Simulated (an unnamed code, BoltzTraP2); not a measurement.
**Carriers in WS2**

Wanted: the gap, valleys, effective masses and constant-relaxation-time transport of WS2.

Main program and level: unnamed code; DFT PBEsol, scalar-relativistic, plane waves, PAW.

**1. Starting point**

It takes space group P-6m2 (No. 187, hexagonal). The conventional cell has a = 3.184 Å, b = 3.184 Å, c = 16.951 Å, α = 90.00°, β = 90.00°, γ = 120.00°. Nearest to W lie 6 S at 2.41 Å. Nearest to S lie 3 W at 2.41 Å. Farther neighbours and most contacts between anions are not listed.

**2. A first look on a coarse mesh**

A cheap first run: it tells metal from semiconductor and sets the mesh and the occupations of what follows.

The input, input.yaml:

```yaml
crystal:
  lattice:
    - [3.183516, 0.0, 0.0]
    - [-1.591758, 2.757006, 0.0]
    - [0.0, 0.0, 16.950578]
  atoms:
    - { symbol: W, position: [0.0, 0.0, 0.0] }
    - { symbol: S, position: [0.333333, 0.666667, 0.907999] }
    - { symbol: S, position: [0.333333, 0.666667, 0.092001] }
kpoints:
  mp_grid: { grid: [6, 6, 1] }
hamiltonian:
  xc: pbesol
scf:
  occupations: { method: gaussian, width: 0.1 }
output:
  forces: true
  stress: true
  eigenvalues: true
```

Started as:

```sh
$ dft run input.yaml --threads 2 --pin off --max-ram 5120MiB --backend cpu --events-out ev --progress --plain --runs-dir out
```

Numbers of over 12 decimals in the logs are rounded to 6 here.

Output:

```text
Warning: the atoms were moved onto the symmetric positions of the space group found under crystal.symmetry.tolerance 1.0e-5 (fractional; no operation is sought that the atoms, as they stand in a round, miss by more than twice it, and no atom is moved by as much as it), and the run uses the moved positions. Before a round's move an operation carried an atom to 2.12e-6 Å from where it should land, the largest such dist [...]
Engine: dft, x86_64-unknown-linux-gnu
Pseudopotentials: kind: paw
Pseudopotential: W, paw, valence charge 14, recommended cutoff 420 eV (normal), W.paw
Pseudopotential: S, paw, valence charge 6, recommended cutoff 420 eV (normal), S.paw
Functional definition: PBEsol
  exchange = pbesol_x
  correlation = pbesol_c
Crystal: 3 atoms, lattice volume = 148.775 Å³
Basis set: ecut = 420 eV, 2937 PW (Γ), exchange–correlation on 48×48×240 points (8 copies of the dense FFT grid, shifted against one another)
Bands: 17, of which v1, the nominal top of the filled ones, is band 13 counted from 1 (12 counted from 0)
Symmetry: 12 space group operations
Space group: P-6m2 (ITA 187), of the structure as read, at distance tolerance 5.3e-5 Å
k-points: 7 of 36 (time reversal used)
Non-local potential: W, projectors of the file, l = 0: 3, l = 1: 2, l = 2: 2, l = 3: 1
Non-local potential: S, projectors of the file, l = 0: 2, l = 1: 2, l = 2: 2
PAW form: soft (Blöchl's): semilocal exchange-correlation on the pseudo side does not see the compensation charge
PAW frozen core: W, regenerated for the run's functional, and the local potential with it (the file was generated under x = pbe(κ = 0.804, μ = 0.219515), c = pbe(β = 0.066725))
PAW frozen core: S, regenerated for the run's functional, and the local potential with it (the file was generated under x = pbe(κ = 0.804, μ = 0.219515), c = pbe(β = 0.066725))
PAW one-centre angular grid: W, 590 points (default); XC on 64 Gauss nodes
PAW one-centre angular grid: S, 110 points (default); XC on 64 Gauss nodes
Initial density: superposition of atomic densities (neutral atoms: chi_scale 0, normalization atom), corrected by the library's trained network
Initial wavefunctions: pseudopotential atomic-orbital guess
Functional: x = pbesol(κ = 0.804, μ = 0.123457), c = pbesol(β = 0.046)
SCF iter   1: F=—  HF=-12029.045814 eV  |F-HF|=—  |Δ(HF+E_count)|=         —  Δρ=5.58e-3  dr2=1.08e-1  ethr=1.77e-3  ⟨swp⟩=9.0  Hψ=855  notcnv=0
preconditioner: auto → none  [insulator: Δε(μ)=1.675 eV  Ē_g=8.663 eV  σ=0.100 eV  W_gap=1.00  n_scr=10 (ndim 8)  ℏωp=12.9 eV  f_vac=0.610  D(μ)=0.00/eV (n_scr^D=0)  ε∞_Penn≈3.2]
SCF iter   2: F=—  HF=-12029.092380 eV  |F-HF|=—  |Δ(HF+E_count)|=   4.66e-2  Δρ=8.05e-3  dr2=3.62e-1  ethr=4.17e-4  ⟨swp⟩=3.0  Hψ=273  notcnv=0  recentre
SCF iter   3: F=—  HF=-12029.033435 eV  |F-HF|=—  |Δ(HF+E_count)|=   5.89e-2  Δρ=1.98e-3  dr2=3.91e-3  ethr=4.17e-4  ⟨swp⟩=2.7  Hψ=205  notcnv=0
SCF iter   4: F=—  HF=-12029.036824 eV  |F-HF|=—  |Δ(HF+E_count)|=   3.39e-3  Δρ=4.08e-4  dr2=1.32e-4  ethr=1.50e-5  ⟨swp⟩=2.1  Hψ=227  notcnv=0
SCF iter   5: F=—  HF=-12029.036939 eV  |F-HF|=—  |Δ(HF+E_count)|=   1.15e-4  Δρ=1.36e-4  dr2=1.11e-5  ethr=5.07e-7  ⟨swp⟩=2.4  Hψ=211  notcnv=0
SCF iter   6: F=—  HF=-12029.036923 eV  |F-HF|=—  |Δ(HF+E_count)|=   1.64e-5  Δρ=2.68e-5  dr2=1.53e-6  ethr=4.25e-8  ⟨swp⟩=2.3  Hψ=208  notcnv=0
SCF iter   7: F=-12029.036923 eV  HF=-12029.036923 eV  |F-HF|=1.77e-8  |Δ(HF+E_count)|=   3.36e-7  Δρ=5.00e-6  dr2=2.78e-8  ethr=3.85e-10  ⟨swp⟩=6.3  Hψ=777  notcnv=0
SCF 1 converged in 7 iterations: F = -12029.036923 eV  dr2 = 2.78e-8
  greatest PAW one-centre occupation: 1.000 electrons in one spin orbital (limit 2), on the W atom at site 0 (counted from 0), in its partial waves of l = 0
SCF converged after 7 iterations
Free energy (F): -12029.036923 eV
Harris-Foulkes:  -12029.036923 eV  (|F-HF|=1.77e-8)
Internal energy: -12029.036923 eV  (E = F + TS)
E sigma→0 (E₀):  -12029.036923 eV
Fermi energy:    1.111413 eV
--- Per-component energies (eV) ---
  E_band       = -467.576665
  E_kinetic    = 665.214995
  E_local      = -12408.902098  (includes V_loc(G=0)·N_el)
  E_nonlocal   = 60.233164
  E_hartree    = 5883.585042
  E_xc         = -457.950917
  E_vxc        = -413.970095  (∫ρ·V_xc dr)
  E_paw        = -9604.437769  (= ΣΔE_a)
  E_vpaw       = -137.325264  (= ΣTr[D̂ρ^β])
  E_aug_tail   = -0.000064  (compensation charges beyond the density's cutoff)
  E_ewald      = 3832.875033
  E_core_change = 0.345691  (= ΣΔE_core)
  E_smearing   = -0.000000  (= −TS)
  E_closure    = 0.000000  (closes the sum)
  Σ components = -12029.036923   (vs F -12029.036923, Δ=0.00e0)
--- Forces (eV/Å), atoms counted from 1 ---
  atom   1  W     -0.00000000     0.00000000    -0.00000000
  atom   2  S      0.00000000    -0.00000000     0.12082861
  atom   3  S      0.00000000     0.00000000    -0.12082861
  max |Σ_I F_I| component: 9.25e-18 eV/Å
--- Stress (GPa, compression-positive) ---
       -1.405864      -0.000000      -0.000000
        0.000000      -1.405864       0.000000
       -0.000000       0.000000      -0.406002
  P = ⅓ Tr σ = -1.0726 GPa (-10.726 kbar)
--- Band table (eV; the first three rows and the last of 7) ---
  k-point 0: bands = [... 9 lower, -1.8291, -1.4194, -1.4194, 0.2250, 3.1180, 3.1180, 3.3206, 3.3206]
  k-point 1: bands = [... 9 lower, -2.2465, -2.0198, -1.1326, -0.1140, 2.6361, 2.9828, 3.0208, 3.8362]
  k-point 2: bands = [... 9 lower, -2.8749, -1.6327, -1.4027, -0.9761, 2.7961, 2.8454, 3.8616, 4.7369]
  k-point 6: bands = [... 9 lower, -3.6511, -3.0042, -2.0868, 0.2178, 1.9993, 3.5913, 4.3040, 5.7802]
```

It took 2.1 s on 2 threads of Intel Xeon Platinum 8259CL at 2.50GHz (Skylake/Cascade Lake), shared host; peak memory 0.4 GiB; 3.7 s of CPU time.

The column dr2 measures how far the density is from self-consistency, as an energy; F and HF (Harris–Foulkes) agree once it is small.

A gap read on the k-mesh alone can miss the band edges.

Numbers from this step:

| Property | Result |
| --- | --- |
| free energy | -12029.0369 eV |
| pressure | -1.073 GPa |
| energy per atom | -4009.6790 eV |
| volume per atom | 49.59 Å³ |
| VBM k | 0, 0, 0 |
| CBM k | 0.3333, 0.3333, 0 |
| gap on the ground-state mesh | 1.774 eV |
| direct gap on the ground-state mesh | 1.781 eV |

Force by atom:

```csv
atom,x (eV/Å),y (eV/Å),z (eV/Å),size
W1,0.000,0.000,0.000,0.000
S2,0.000,0.000,0.121,0.121
S3,0.000,0.000,-0.121,0.121
```

The cell starts stretched (-1.1 GPa), and the mesh shows a gap of 1.77 eV.

**3. Relaxing the structure**

Gaps and masses hang on the geometry, which is therefore relaxed at this level first.

input.yaml, the sections that differ from step 2:

```yaml
kpoints:
  mp_grid: { grid: [12, 12, 2] }
scf:
  occupations: { method: gaussian, width: 0.02 }
relax:
  adjacent_minimum: "off"
  f_tol: 0.005
  max_steps: 80
  cell: { stress_tol: 0.05 }
# crystal, hamiltonian, output: as in step 2
```

Output:

```text
[...]
Crystal: 3 atoms, lattice volume = 148.775 Å³
Basis set: ecut = 420 eV, 2937 PW (Γ), exchange–correlation on 48×48×240 points (8 copies of the dense FFT grid, shifted against one another)
Bands: 17, of which v1, the nominal top of the filled ones, is band 13 counted from 1 (12 counted from 0)
Symmetry: 12 space group operations
[...]
k-points: 38 of 288 (time reversal used)
[...]
SCF iter   1: F=—  HF=-12029.048973 eV  |F-HF|=—  |Δ(HF+E_count)|=         —  Δρ=5.53e-3  dr2=1.06e-1  ethr=1.77e-3  ⟨swp⟩=9.7  Hψ=4739  notcnv=0
[...]
SCF iter   7: F=-12029.039804 eV  HF=-12029.039804 eV  |F-HF|=2.06e-8  |Δ(HF+E_count)|=   1.67e-7  Δρ=4.12e-6  dr2=1.77e-8  ethr=3.85e-10  ⟨swp⟩=8.7  Hψ=3768  notcnv=0
SCF 1 converged in 7 iterations: F = -12029.039804 eV  dr2 = 1.77e-8
[...]
relax step   1: F+E_penalty+E_count = -12029.03980356 eV  Δ(F+E_penalty+E_count) = +0.000e0 eV  max|allowed force component| = 1.256e-1 eV/Å  Δτ_max = 0.0000 Å  P = -1.081 GPa  Ω = 148.775 Å³  (7 SCF iters, dr2 threshold 1.00e-7 eV, accepted)
Crystal: 3 atoms, lattice volume = 142.587 Å³
Basis set: ecut = 420 eV, 2793 PW (Γ), exchange–correlation on 48×48×240 points (8 copies of the dense FFT grid, shifted against one another)
[...]
iter 1 solved again at ethr=7.22e-5 eV; its pass at ethr=3.10e-3 eV (dr2=1.88e-2 eV) is discarded
[...]
SCF iter   6: F=-12029.044961 eV  HF=-12029.044961 eV  |F-HF|=4.03e-8  |Δ(HF+E_count)|=   5.25e-7  Δρ=1.52e-5  dr2=1.68e-7  ethr=1.15e-9  ⟨swp⟩=6.7  Hψ=4010  notcnv=0
SCF 2 converged in 6 iterations: F = -12029.044961 eV  dr2 = 1.68e-7
relax step   2: F+E_penalty+E_count = -12029.04496098 eV  Δ(F+E_penalty+E_count) = -5.157e-3 eV  max|allowed force component| = 1.483e-1 eV/Å  Δτ_max = 0.0251 Å  P = +0.408 GPa  Ω = 142.587 Å³  energy of the carried Pulay correction = +3.532e-4 eV  (6 SCF iters, dr2 threshold 3.00e-7 eV, accepted)
Crystal: 3 atoms, lattice volume = 145.385 Å³
Basis set: ecut = 420 eV, 2841 PW (Γ), exchange–correlation on 48×48×240 points (8 copies of the dense FFT grid, shifted against one another)
[...]
SCF iter   6: F=-12029.054802 eV  HF=-12029.054802 eV  |F-HF|=5.47e-9  |Δ(HF+E_count)|=   4.19e-8  Δρ=6.28e-6  dr2=2.42e-8  ethr=1.15e-9  ⟨swp⟩=8.0  Hψ=3509  notcnv=0
SCF 3 converged in 6 iterations: F = -12029.054802 eV  dr2 = 2.42e-8
relax step   3: F+E_penalty+E_count = -12029.05480222 eV  Δ(F+E_penalty+E_count) = -9.841e-3 eV  max|allowed force component| = 1.483e-2 eV/Å  Δτ_max = 0.0177 Å  P = -0.054 GPa  Ω = 145.385 Å³  energy of the carried Pulay correction = +1.916e-4 eV  (6 SCF iters, dr2 threshold 3.00e-7 eV, accepted)
[...]
relax step   4: F+E_penalty+E_count = -12029.05482947 eV  Δ(F+E_penalty+E_count) = -2.725e-5 eV  max|allowed force component| = 2.103e-3 eV/Å  Δτ_max = 0.0003 Å  P = -0.006 GPa  Ω = 145.293 Å³  energy of the carried Pulay correction = +1.969e-4 eV  (4 SCF iters, dr2 threshold 1.37e-8 eV, accepted)
[...]
SCF iter   1: F=—  HF=-12029.054672 eV  |F-HF|=—  |Δ(HF+E_count)|=         —  Δρ=2.16e-5  dr2=9.97e-8  ethr=4.18e-7  ⟨swp⟩=4.1  Hψ=6929  notcnv=0
eigensolver tolerance schedule: the retry pair's looser diagonalisation over-reported the residual by 1088.62 of it (diagonalisation noise at 0.17 of the residual, at the tolerance the schedule requests for it); recorded, not acted on — ethr = c·dr2/N_el stays at c = 1.0e-1
[...]
SCF iter   2: F=—  HF=-12029.054634 eV  |F-HF|=—  |Δ(HF+E_count)|=   3.79e-5  Δρ=1.06e-5  dr2=2.33e-8  ethr=3.84e-10  ⟨swp⟩=3.6  Hψ=1551  notcnv=0
[...]
SCF iter   6: F=-12029.054634 eV  HF=-12029.054634 eV  |F-HF|=3.64e-12  |Δ(HF+E_count)|=  5.46e-12  Δρ=5.56e-8  dr2=1.55e-12  ethr=1.00e-12  ⟨swp⟩=8.8  Hψ=3990  notcnv=0
SCF 5 converged in 6 iterations: F = -12029.054634 eV  dr2 = 1.55e-12
relax step   5: F+E_penalty+E_count = -12029.05463381 eV  Δ(F+E_penalty+E_count) = +1.957e-4 eV  max|allowed force component| = 2.004e-3 eV/Å  Δτ_max = 0.0000 Å  P = -0.006 GPa  Ω = 145.293 Å³  stress off target by 6.92e-3 GPa  SCF on the basis re-selected at this cell (its energy is not comparable with the rows above)  (6 SCF iters)
basis re-selected at this cell: Δ(F+E_penalty+E_count) = +1.957e-4 eV, ΔP = -0.000 GPa vs the last step (what re-selecting the basis moved, of the pressure what is left beyond the Pulay correction that the steps carried, after the strain that the cell walked since its last selection, with what the two solves' SCF thresholds leave and, on support functions, any second-order correction that the steps lacked; it is no m [...]
SCF converged after 6 iterations
Free energy (F): -12029.054634 eV
[...]
Internal energy: -12029.054634 eV  (E = F + TS)
E sigma→0 (E₀):  -12029.054634 eV
Fermi energy:    1.353522 eV
[...]
--- Forces (eV/Å), atoms counted from 1 ---
  atom   1  W     -0.00000000     0.00000000    -0.00000000
  atom   2  S     -0.00000000    -0.00000000     0.00200444
  atom   3  S     -0.00000000    -0.00000000    -0.00200444
  max |Σ_I F_I| component: 2.31e-17 eV/Å
--- Stress (GPa, compression-positive) ---
       -0.005475       0.000000      -0.000000
        0.000000      -0.005475       0.000000
       -0.000000       0.000000      -0.006925
  P = ⅓ Tr σ = -0.0060 GPa (-0.060 kbar)
--- Band table (eV; the first three rows and the last of 38) ---
  k-point 0: bands = [... 9 lower, -1.7957, -1.1834, -1.1834, 0.2596, 3.3756, 3.3756, 3.5530, 3.5530]
  k-point 1: bands = [... 9 lower, -1.7957, -1.1834, -1.1834, 0.2597, 3.3756, 3.3756, 3.5530, 3.5530]
  k-point 2: bands = [... 9 lower, -2.1893, -1.3728, -0.9987, 0.2107, 3.2399, 3.2644, 3.4422, 3.5994]
  k-point 37: bands = [... 9 lower, -3.5120, -2.9221, -2.0134, 0.3854, 2.3216, 3.6890, 4.5497, 6.1513]
--- Relaxed structure (4 steps of the walk, 4 accepted, 1 SCFs on fresh bases) ---
  F+E_penalty+E_count = -12029.05463381 eV   max|allowed force component| = 2.004e-3 eV/Å   (the final SCF, on the basis selected at the relaxed cell)
  cell:  # Å, volume = 145.2926 Å³
    - [3.145776, 0, 6.884542460802443e-19]
    - [-1.572888, 2.724322, -3.44227123040122e-19]
    - [3.665663004309489e-18, 0, 16.953420]
  atoms:
    - { symbol: W, position: [3.700745180069162e-17, 3.2895477418686415e-17, 0] }
    - { symbol: S, position: [0.333333, 0.666667, 0.907576] }
    - { symbol: S, position: [0.333333, 0.666667, 0.092424] }
```

It took 37 s on 2 threads; peak memory 0.5 GiB; 73 s of CPU time.

The steps of the relaxation:

```csv
step,energy less that of the first step (eV),largest force component (eV/Å),pressure (GPa),volume (Å³)
1,0.0000,0.1256,-1.08,148.77
2,-0.0052,0.1483,0.41,142.59
3,-0.0150,0.0148,-0.05,145.39
4,-0.0150,0.0021,-0.01,145.29
5*,-0.0148,0.0020,-0.01,145.29
```

Relaxation steps marked * repeat the geometry before them on a plane-wave basis chosen anew for their cell, so energy and pressure can jump there.

The run keeps the 12 symmetry operations that it works with, so distortions that break them were not tested.

```csv
"conventional cell, symmetrised",before,after,change
a (Å),3.184,3.146,-1.2 %
b (Å),3.184,3.146,-1.2 %
```

Final coordinates:

```xyz
3
Lattice="3.1458 0.0000 0.0000 -1.5729 2.7243 0.0000 0.0000 0.0000 16.9534" Properties=species:S:1:pos:R:3
W     0.0000    0.0000    0.0000
S     0.0000    1.8162   15.3865
S     0.0000    1.8162    1.5669
```

This step gave:

```yaml
free_energy: -12029.0546 eV
pressure: -0.005958 GPa
energy_per_atom: -4009.6849 eV
volume_per_atom: 48.43 Å³
vbm_k: 0.3333, 0.3333, -0.5
cbm_k: 0.3333, 0.3333, -0.5
gap_on_the_ground_state_mesh: 1.936 eV
direct_gap_on_the_ground_state_mesh: 1.936 eV
```

The relaxation ends with a largest force component of 0.0020 eV/Å.

**4. Tight relaxation**

The runs that follow take small differences, which need a base closer to rest than an ordinary relaxation gives.

input.yaml, the sections that differ from step 3:

```yaml
crystal:
  lattice:
    - [3.145776159, 0.0, 0.0]
    - [-1.5728880795, 2.7243220683, 0.0]
    - [0.0, 0.0, 16.9534198357]
  atoms:
    - { symbol: W, position: [0.0, 0.0, 0.0] }
    - { symbol: S, position: [0.3333333333, 0.6666666667, 0.9075761407] }
    - { symbol: S, position: [0.3333333333, 0.6666666667, 0.0924238593] }
scf:
  occupations: { method: fixed }
relax:
  adjacent_minimum: "off"
  f_tol: 0.001
  max_steps: 60
  cell: { stress_tol: 0.01 }
# kpoints, hamiltonian, output: as in step 3
```

Output:

```text
[...]
Crystal: 3 atoms, lattice volume = 145.293 Å³
Basis set: ecut = 420 eV, 2841 PW (Γ), exchange–correlation on 48×48×240 points (8 copies of the dense FFT grid, shifted against one another)
Bands: 17, of which v1, the nominal top of the filled ones, is band 13 counted from 1 (12 counted from 0)
Symmetry: 12 space group operations
[...]
--- Relaxed structure (2 steps of the walk, 2 accepted, 1 SCFs on fresh bases) ---
[...]
cell:  # Å, volume = 145.2839 Å³
    - [3.145679, 0.0, 0.0]
    - [-1.572840, 2.724238, 0.0]
    - [0.0, 0.0, 16.953450]
  atoms:
    - { symbol: W, position: [0.0, -2.8783559898885975e-17, 0.0] }
    - { symbol: S, position: [0.333333, 0.666667, 0.907582] }
    - { symbol: S, position: [0.333333, 0.666667, 0.092418] }
[key lines of the parts left out:]
SCF converged after 7 iterations
Free energy (F): -12029.054634 eV
Fermi energy:    0.385669 eV
P = ⅓ Tr σ = 0.0015 GPa (0.015 kbar)
```

Elapsed: 21 s, on 2 threads; peak memory 0.5 GiB; 40 s of CPU time.

Little changed from the start: no atom moved by 0.005 Å and no cell edge by 0.1 %.

This step gave:

```
pressure : 0.001486 GPa
```

(Continued in part 2 of 3.)

[Launcher and loader lines and one remark on files are left out of these logs.]

[Logs are printed without paths, hosts, clocks, repeated set-up lines and the standing remarks that a program may print on its own settings, such as how far it seeks lower states.]

[Hosts, paths, dates, database ids (printed as entryN), source tags and the programs' standing remarks are cut or masked in the printed files.]
